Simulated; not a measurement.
**How many bands does the GW gap of GeSe (Pnma) need?**

How do accuracy and time trade against each other in G0W0 on GeSe (Pnma)?

Method: G0W0 on PBE, plane waves, PAW.

The database entry behind the starting cell differs from later determinations by our own check (about 0.3 % short), so it need not match the best structure at ambient conditions.

### Step 1. Set-up

The structure is orthorhombic, space group Pnma (No. 62). The conventional cell has a = 10.790 Å, b = 3.820 Å, c = 4.380 Å, α = 90.00°, β = 90.00°, γ = 90.00°. Nearest to Ge lie 3 Se at 2.54 to 2.58 Å. Nearest to Se lie 3 Ge at 2.54 to 2.58 Å. Farther neighbours and most contacts between anions are not listed.

The cell and positions come from the Crystallography Open Database and are kept as given unless a step says otherwise. The default PAW set here is soft_2. Its files were made with PBE.

### Step 2. 190 empty bands, screening to 60 eV

Now the one-shot GW correction: screening in the RPA, then the self-energy of the levels asked for.

input.yaml reads:

```yaml
crystal:
  lattice:
    - [10.79, 0.0, 0.0]
    - [0.0, 3.82, 0.0]
    - [0.0, 0.0, 4.38]
  atoms:
    - { symbol: Ge, position: [0.121, 0.75, 0.894] }
    - { symbol: Ge, position: [0.621, 0.75, 0.606] }
    - { symbol: Ge, position: [0.379, 0.25, 0.394] }
    - { symbol: Ge, position: [0.879, 0.25, 0.106] }
    - { symbol: Se, position: [0.852, 0.75, 0.497] }
    - { symbol: Se, position: [0.352, 0.75, 0.003] }
    - { symbol: Se, position: [0.648, 0.25, 0.997] }
    - { symbol: Se, position: [0.148, 0.25, 0.503] }
kpoints:
  mp_grid: { grid: [2, 4, 4] }
hamiltonian:
  xc: pbe
scf:
  occupations: { method: fixed }
gw:
  n_empty_bands: 190
  ecut_chi: 60
  qp_bands: [v2, c2]
  qp_kpoints: band_edges
  screening: { model: contour_deformation }
```

Command:

```console
$ dft run input.yaml --threads 3 --pin off --max-ram 64512MiB --backend cuda --events-out ev --progress --plain --runs-dir out --devices 1 --max-vram 24GiB  # rebuilt from the run's record
```

Numbers of over 12 decimals in the logs are rounded to 6 here.

The log of the run:

```text
GPUs: using 1 of 1 available (devices: 1).
Engine: dft, x86_64-unknown-linux-gnu
Pseudopotentials: kind: paw
Pseudopotential: Ge, paw, valence charge 14, recommended cutoff 420 eV (normal), Ge.paw
Pseudopotential: Se, paw, valence charge 16, recommended cutoff 420 eV (normal), Se.paw
Functional definition: PBE
  parameter kappa = 0.804
  parameter beta = 0.066725
  exchange = pbe_x(kappa = kappa, mu = beta*pi^2/3)
  correlation = pbe_c(beta = beta)
device memory: the entry about to start is reckoned to put 3.3 GiB on a device that reports 59.8 GiB free (of which the cap on the GPU budget leaves the run 24.0 GiB)
GPU FFT provider: cuFFT
GPU libraries: cuBLAS 13.8.1, cuFFT 12.4.0, cuSOLVER 12.3.2
Crystal: 8 atoms, lattice volume = 180.534 Å³
Basis set: ecut = 420 eV, 3547 PW (Γ)
Bands: 72, of which v1, the nominal top of the filled ones, is band 60 counted from 1 (59 counted from 0)
Symmetry: 8 space group operations
Space group: Pnma (ITA 62), of the structure as read, at distance tolerance 5.7e-5 Å
k-points: 18 of 32
Non-local potential: Ge, projectors of the file, l = 0: 2, l = 1: 2, l = 2: 3, l = 3: 1
Non-local potential: Se, projectors of the file, l = 0: 2, l = 1: 2, l = 2: 3, l = 3: 1
PAW form: soft (Blöchl's): semilocal exchange-correlation on the pseudo side does not see the compensation charge
PAW one-centre angular grid: Ge, 590 points (default); XC on 64 Gauss nodes
PAW one-centre angular grid: Se, 590 points (default); XC on 64 Gauss nodes
Initial density: superposition of atomic densities (neutral atoms: chi_scale 0, normalization atom), corrected by the library's trained network
Initial wavefunctions: pseudopotential atomic-orbital guess
GPU buffer pool allocated for 60750 grid points (all kernels)
GPU transforms: local potential and band sums: pruned to the plane-wave sphere, on 75×25×30
Functional: x = pbe(κ = 0.804, μ = 0.219515), c = pbe(β = 0.066725)
SCF iter   1: F=—  HF=-39057.960856 eV  |F-HF|=—  |Δ(HF+E_count)|=         —  Δρ=1.20e-3  dr2=2.92e-3  ethr=1.77e-3  ⟨swp⟩=4.7  Hψ=3907  notcnv=0  defer=169
preconditioner: auto → Resta (q_TF=auto, 2.549 Å⁻¹)  ε∞=2.7  [insulator: Δε(μ)=0.725 eV  Ē_g=18.729 eV  n_scr=56 (ndim 8)  ℏωp=24.7 eV  f_vac=0.000  ε∞_Penn≈2.7]
SCF iter   2: F=—  HF=-39057.959407 eV  |F-HF|=—  |Δ(HF+E_count)|=   1.45e-3  Δρ=6.62e-4  dr2=6.73e-4  ethr=2.43e-6  ⟨swp⟩=2.0  Hψ=2616  notcnv=0  defer=174
SCF iter   3: F=—  HF=-39057.959946 eV  |F-HF|=—  |Δ(HF+E_count)|=   5.40e-4  Δρ=1.82e-4  dr2=5.09e-5  ethr=5.60e-7  ⟨swp⟩=2.1  Hψ=2318  notcnv=0  defer=174
SCF iter   4: F=—  HF=-39057.959953 eV  |F-HF|=—  |Δ(HF+E_count)|=   7.09e-6  Δρ=7.34e-5  dr2=9.99e-6  ethr=4.24e-8  ⟨swp⟩=2.0  Hψ=2274  notcnv=0  defer=102
SCF iter   5: F=—  HF=-39057.959961 eV  |F-HF|=—  |Δ(HF+E_count)|=   7.28e-6  Δρ=2.01e-5  dr2=6.67e-7  ethr=8.32e-9  ⟨swp⟩=2.0  Hψ=1546  notcnv=0  defer=102
SCF iter   6: F=-39057.959961 eV  HF=-39057.959961 eV  |F-HF|=2.80e-8  |Δ(HF+E_count)|=   6.91e-7  Δρ=8.03e-6  dr2=8.71e-8  ethr=8.33e-11  ⟨swp⟩=8.4  Hψ=4827  notcnv=0
SCF 1 converged in 6 iterations: F = -39057.959961 eV  dr2 = 8.71e-8
  greatest PAW one-centre occupation: 1.000 electrons in one spin orbital (limit 2), on the Se atom at site 7 (counted from 0), in its partial waves of l = 2
device memory: the entry about to start is reckoned to put 4.1 GiB (of the 4.2 GiB reckoned in all, the device holds 0.1 GiB already) on a device that reports 59.7 GiB free (of which the cap on the GPU budget leaves the run 23.9 GiB)
NSCF: frozen V_eff on 18 k-points
the band table was solved once the SCF had ended and its energy, with any forces and stress, was formed, with the checks that follow a solve (5009 applications of the Hamiltonian). They found nothing against the state; the energy, forces and stress were not computed again (output.eigenvalues in the input reference)
device memory: the entry about to start is reckoned to put 4.4 GiB on a device that reports 59.8 GiB free (of which the cap on the GPU budget leaves the run 24.0 GiB)
NSCF: frozen V_eff on 18 k-points
G₀W₀ screening: q 1/18
[... further progress lines ...]
SCF converged after 6 iterations
Free energy (F): -39057.959961 eV
Harris-Foulkes:  -39057.959961 eV  (|F-HF|=2.80e-8)
Internal energy: -39057.959961 eV  (E = F + TS)
E sigma→0 (E₀):  -39057.959961 eV
Fermi energy:    8.793721 eV
--- Per-component energies (eV) ---
  E_band       = -2051.183854
  E_kinetic    = 913.896568
  E_local      = -18633.190185  (includes V_loc(G=0)·N_el)
  E_nonlocal   = -725.059171
  E_hartree    = 8692.323330
  E_xc         = -719.331544
  E_vxc        = -650.568595  (∫ρ·V_xc dr)
  E_paw        = -15705.687457  (= ΣΔE_a)
  E_vpaw       = -340.895308  (= ΣTr[D̂ρ^β])
  E_aug_tail   = -0.001201  (compensation charges beyond the density's cutoff)
  E_ewald      = -12880.910302
  E_smearing   = -0.000000  (= −TS)
  E_closure    = 0.000000  (closes the sum)
  Σ components = -39057.959961   (vs F -39057.959961, Δ=0.00e0)
--- Band table (eV; the first three rows and the last of 18) ---
  k-point 0: bands = [... 56 lower, 7.5557, 7.7794, 8.0614, 8.7937, 9.5286, 11.5444, 11.6368, 11.6587, ... 8 higher]
  k-point 1: bands = [... 56 lower, 7.5078, 7.8733, 8.5459, 8.6624, 9.9320, 10.4118, 10.9888, 11.2972, ... 8 higher]
  k-point 2: bands = [... 56 lower, 7.8805, 7.8805, 8.4950, 8.4950, 10.2372, 10.2372, 10.9857, 10.9857, ... 8 higher]
  k-point 17: bands = [... 56 lower, 7.3853, 7.3853, 7.3853, 7.3853, 11.4481, 11.4481, 11.4481, 11.4481, ... 8 higher]
--- G₀W₀: contour deformation, 7 samples at zero and on the imaginary axis and 1 off it, 32 q-points, 190 empty bands' worth ---
  eigenvalues of the whole cell's RPA ε∞ on this k-mesh (on a slab, of 1 + 4πα/V) = 13.2245, 14.1897, 21.6580; static W/v taken at q = 0 is 0.064190
  bands read: the sum over 250 bands ends inside a degenerate multiplet in 3 slots, whose members it reads at an even weight; the widest, k=15: bands 249 to 252 (counted from 1) at 2/4 each
  gw.qp_kpoints: band_edges: 11 of 18 stored k-points solved, in 1 pass; an edge of the gap read off the rows below is read off those points alone
    valence top: of the k-points left out ik 10 came nearest to being solved in a further pass, in band 60 (counted from 1, as in the quasiparticle table): it holds the edge there only if its correction is more favourable than any solved in that band by at least 0.490 eV; those differ by 0.173 eV
    conduction bottom: of the k-points left out ik 5 came nearest to being solved in a further pass, in band 62 (counted from 1, as in the quasiparticle table): it holds the edge there only if its correction is more favourable than any solved in that band by at least 1.063 eV; those differ by 0.141 eV
    ik  band        ε_KS         Σx   Σc(E_QP)       V_xc       Z   E_QP_lin       E_QP  E_QP is
     0    59      8.0614   -16.3148     1.8274   -14.3697  0.7473     7.9435     7.9438  root
     0    60      8.7937   -16.4935     1.3977   -15.0888  0.7573     8.7868     8.7868  root
     0    61      9.5286    -8.6635    -3.2077   -12.1042  0.7730     9.7623     9.7616  root
     0    62     11.5444    -7.9055    -3.8079   -11.9070  0.7643    11.7387    11.7379  root
     1    59      8.5459   -16.6621     1.4698   -15.1857  0.7559     8.5393     8.5393  root
     1    60      8.6624   -16.4026     1.2842   -15.1380  0.7570     8.6820     8.6820  root
     1    61      9.9320    -8.7047    -3.3370   -12.3092  0.7714    10.2005    10.1994  root
     1    62     10.4118    -9.4416    -3.3752   -13.1510  0.7714    10.7478    10.7460  root
     2    59      8.4950   -15.7455     0.9938   -14.7829  0.7602     8.5262     8.5262  root
     2    60      8.4950   -15.7455     0.9938   -14.7829  0.7602     8.5262     8.5262  root
     2    61     10.2372    -9.9019    -3.1122   -13.3262  0.7704    10.5507    10.5493  root
     2    62     10.2372    -9.9019    -3.1122   -13.3262  0.7704    10.5507    10.5493  root
     3    59      8.1167   -15.9068     1.5515   -14.2558  0.7508     8.0170     8.0172  root
     3    60      8.3110   -16.2172     1.3571   -14.8399  0.7549     8.2909     8.2909  root
     3    61      9.9791    -8.6696    -3.4155   -12.3645  0.7714    10.2597    10.2585  root
     3    62     10.0534    -8.7983    -3.3052   -12.3538  0.7717    10.3045    10.3037  root
     4    59      7.8430   -15.9948     1.6863   -14.2072  0.7471     7.7415     7.7417  root
     4    60      8.1966   -16.0771     1.4900   -14.5216  0.7530     8.1310     8.1311  root
     4    61      9.8972    -9.3882    -3.2679   -12.9832  0.7730    10.2257    10.2242  root
     4    62     10.5394    -8.6175    -3.5021   -12.3966  0.7674    10.8176    10.8163  root
     6    59      7.6635   -16.1561     1.6642   -14.4002  0.7480     7.5717     7.5720  root
     6    60      7.6635   -16.1561     1.6642   -14.4002  0.7480     7.5717     7.5720  root
     6    61     10.0309    -8.3360    -3.3391   -11.8729  0.7731    10.2292    10.2287  root
     6    62     10.0309    -8.3360    -3.3391   -11.8729  0.7731    10.2292    10.2287  root
[...]
12    59      8.3858   -16.4782     1.5094   -14.9255  0.7548     8.3425     8.3425  root
    12    60      8.3858   -16.4782     1.5094   -14.9255  0.7548     8.3425     8.3425  root
    12    61     10.4242    -9.1919    -3.3644   -12.8593  0.7679    10.7287    10.7273  root
    12    62     10.4242    -9.1919    -3.3644   -12.8593  0.7679    10.7287    10.7273  root
    15    59      7.2763   -15.5597     1.6652   -13.7629  0.7435     7.1444     7.1447  root
    15    60      7.2763   -15.5597     1.6652   -13.7629  0.7435     7.1444     7.1447  root
    15    61     10.3731    -9.3487    -3.3482   -12.9991  0.7693    10.6768    10.6754  root
    15    62     10.3731    -9.3487    -3.3482   -12.9991  0.7693    10.6768    10.6754  root
```

It took 12 s on 1 × NVIDIA H100 80GB HBM3 (shared by 3 runs) with 3 threads of AMD EPYC 7R13 (Zen 3), shared host; peak memory 1.6 GiB.

Reading the cycles: dr2 is the Hartree energy of the density residual (eV), the measure of convergence; HF is the Harris–Foulkes estimate of the energy, which meets the free energy F at convergence.

Numbers from this step:

| Quantity | Value |
| --- | --- |
| bands summed | 250 |
| RPA ε∞ on this mesh (eigenvalues) | 13.22, 14.19, 21.66 |
| plane waves in the screening matrix | 189 |
| q-points in the mesh | 32 |
| G0W0 gap on the mesh | 0.9748 eV |
| k of the valence top | 0, 0, 0 |
| k of the conduction bottom | 0, 0, 0 |
| starting gap on the mesh | 0.7349 eV |
| Z at the valence top | 0.7573 |
| Z at the conduction bottom | 0.7730 |
| least direct G0W0 gap on the computed points | 0.9748 eV |

The gap on the mesh goes from 0.73 eV to 0.97 eV, a correction of +0.24 eV. Between the two edge states, bare exchange in place of the xc potential would open the gap by 4.85 eV, and correlation takes back 4.61 eV.

### Step 3. 538 empty bands, screening to 120 eV

Bands and screening cutoff are moved together, since each hides the error of the other.

Changes to input.yaml since step 2:

```diff
@@ -21,4 +21,4 @@
 gw:
-  n_empty_bands: 190
-  ecut_chi: 60
+  n_empty_bands: 538
+  ecut_chi: 120
   qp_bands: [v2, c2]
```

The log of the run:

```text
GPUs: using 1 of 1 available (devices: 1).
[...]
GPU FFT provider: cuFFT
GPU libraries: cuBLAS 13.8.1, cuFFT 12.4.0, cuSOLVER 12.3.2
Crystal: 8 atoms, lattice volume = 180.534 Å³
Basis set: ecut = 420 eV, 3547 PW (Γ)
Bands: 72, of which v1, the nominal top of the filled ones, is band 60 counted from 1 (59 counted from 0)
Symmetry: 8 space group operations
[...]
k-points: 18 of 32
[...]
GPU buffer pool allocated for 60750 grid points (all kernels)
[...]
SCF iter   1: F=—  HF=-39057.960856 eV  |F-HF|=—  |Δ(HF+E_count)|=         —  Δρ=1.20e-3  dr2=2.92e-3  ethr=1.77e-3  ⟨swp⟩=4.7  Hψ=3907  notcnv=0  defer=169
[...]
SCF iter   6: F=-39057.959961 eV  HF=-39057.959961 eV  |F-HF|=2.80e-8  |Δ(HF+E_count)|=   6.91e-7  Δρ=8.03e-6  dr2=8.71e-8  ethr=8.33e-11  ⟨swp⟩=8.4  Hψ=4827  notcnv=0
SCF 1 converged in 6 iterations: F = -39057.959961 eV  dr2 = 8.71e-8
[...]
NSCF: frozen V_eff on 18 k-points
[...]
G₀W₀ screening: q 1/18
[... further progress lines ...]
SCF converged after 6 iterations
Free energy (F): -39057.959961 eV
[...]
Internal energy: -39057.959961 eV  (E = F + TS)
E sigma→0 (E₀):  -39057.959961 eV
Fermi energy:    8.793721 eV
[...]
--- Band table (eV; the first three rows and the last of 18) ---
  k-point 0: bands = [... 56 lower, 7.5557, 7.7794, 8.0614, 8.7937, 9.5286, 11.5444, 11.6368, 11.6587, ... 8 higher]
  k-point 1: bands = [... 56 lower, 7.5078, 7.8733, 8.5459, 8.6624, 9.9320, 10.4118, 10.9888, 11.2972, ... 8 higher]
  k-point 2: bands = [... 56 lower, 7.8805, 7.8805, 8.4950, 8.4950, 10.2372, 10.2372, 10.9857, 10.9857, ... 8 higher]
  k-point 17: bands = [... 56 lower, 7.3853, 7.3853, 7.3853, 7.3853, 11.4481, 11.4481, 11.4481, 11.4481, ... 8 higher]
[...]
0    59      8.0614   -16.3148     1.4826   -14.3697  0.7445     7.5942     7.5990  root
     0    60      8.7937   -16.4935     1.0066   -15.0888  0.7542     8.3932     8.3957  root
     0    61      9.5286    -8.6635    -3.4670   -12.1042  0.7721     9.5024     9.5023  root
     0    62     11.5444    -7.9055    -4.0483   -11.9070  0.7630    11.4976    11.4975  root
     1    59      8.5459   -16.6621     1.0797   -15.1857  0.7529     8.1465     8.1491  root
     1    60      8.6624   -16.4026     0.8918   -15.1380  0.7540     8.2874     8.2896  root
     1    61      9.9320    -8.7047    -3.6031   -12.3092  0.7703     9.9334     9.9334  root
     1    62     10.4118    -9.4416    -3.6711   -13.1510  0.7701    10.4501    10.4501  root
[...]
15    59      7.2763   -15.5597     1.3452   -13.7629  0.7418     6.8197     6.8247  root
    15    60      7.2763   -15.5597     1.3452   -13.7629  0.7418     6.8197     6.8247  root
    15    61     10.3731    -9.3487    -3.6385   -12.9991  0.7678    10.3850    10.3850  root
    15    62     10.3731    -9.3487    -3.6385   -12.9991  0.7678    10.3850    10.3850  root
```

Elapsed: 24 s, on 1 × NVIDIA H100 80GB HBM3 (shared by 3 runs) with 3 threads; peak memory 2.8 GiB.

Numbers from this step:

| Quantity | Value |
| --- | --- |
| bands summed | 598 |
| RPA ε∞ on this mesh (eigenvalues) | 13.15, 14.09, 21.59 |
| plane waves in the screening matrix | 535 |
| q-points in the mesh | 32 |
| G0W0 gap on the mesh | 1.107 eV |
| k of the valence top | 0, 0, 0 |
| k of the conduction bottom | 0, 0, 0 |
| starting gap on the mesh | 0.7349 eV |
| Z at the valence top | 0.7542 |
| Z at the conduction bottom | 0.7721 |
| least direct G0W0 gap on the computed points | 1.107 eV |

Against the run with 2×4×4 mesh, 190 empty bands, screening to 60 eV, the gap moves by +0.13 eV.

### Step 4. 1159 empty bands, screening to 200 eV

Changes to input.yaml since step 3:

```diff
@@ -21,4 +21,4 @@
 gw:
-  n_empty_bands: 538
-  ecut_chi: 120
+  n_empty_bands: 1159
+  ecut_chi: 200.0
   qp_bands: [v2, c2]
```

The log of the run:

```text
GPUs: using 1 of 1 available (devices: 1).
[...]
GPU FFT provider: cuFFT
GPU libraries: cuBLAS 13.8.1, cuFFT 12.4.0, cuSOLVER 12.3.2
Crystal: 8 atoms, lattice volume = 180.534 Å³
Basis set: ecut = 420 eV, 3547 PW (Γ)
Bands: 72, of which v1, the nominal top of the filled ones, is band 60 counted from 1 (59 counted from 0)
Symmetry: 8 space group operations
[...]
k-points: 18 of 32
[...]
1    62     10.4118    -9.4416    -3.8054   -13.1510  0.7701    10.3159    10.3158  root
[...]
15    59      7.2763   -15.5597     1.2035   -13.7629  0.7418     6.6737     6.6830  root
    15    60      7.2763   -15.5597     1.2035   -13.7629  0.7418     6.6737     6.6830  root
    15    61     10.3731    -9.3487    -3.7696   -12.9991  0.7678    10.2541    10.2538  root
    15    62     10.3731    -9.3487    -3.7696   -12.9991  0.7678    10.2541    10.2538  root
[key lines of the parts left out:]
SCF converged after 6 iterations
Free energy (F): -39057.959961 eV
Fermi energy:    8.793721 eV
```

Run time: 63 s. Hardware: 1 × NVIDIA H100 80GB HBM3 (shared by 3 runs) with 3 threads; peak memory 6.5 GiB.

This step gave:

- bands summed: 1219
- RPA ε∞ on this mesh (eigenvalues): 13.16, 14.09, 21.59
- plane waves in the screening matrix: 1167
- G0W0 gap on the mesh: 1.172 eV
- k of the valence top: 0, 0, 0
- k of the conduction bottom: 0, 0, 0
- starting gap on the mesh: 0.7349 eV
- least direct G0W0 gap on the computed points: 1.172 eV

Against the run with 2×4×4 mesh, 538 empty bands, screening to 120 eV, the gap moves by +0.07 eV.

[end of part 1 of 2]

[Paths, hosts, dates, memory and timing lines, banners, echoed tables and standing remarks are left out of the program output.]

[Logs are printed without paths, hosts, clocks, repeated set-up lines and the standing remarks that a program may print on its own settings, such as how far it seeks lower states.]

[Runs of the session that timed out or met a known fault of the program may be left out.]

[Cells called generated may have been cut or substituted from an entry of the Crystallography Open Database or the Materials Project.]

[Hosts, paths, dates, database ids (printed as entryN), source tags and the programs' standing remarks are cut or masked in the printed files.]
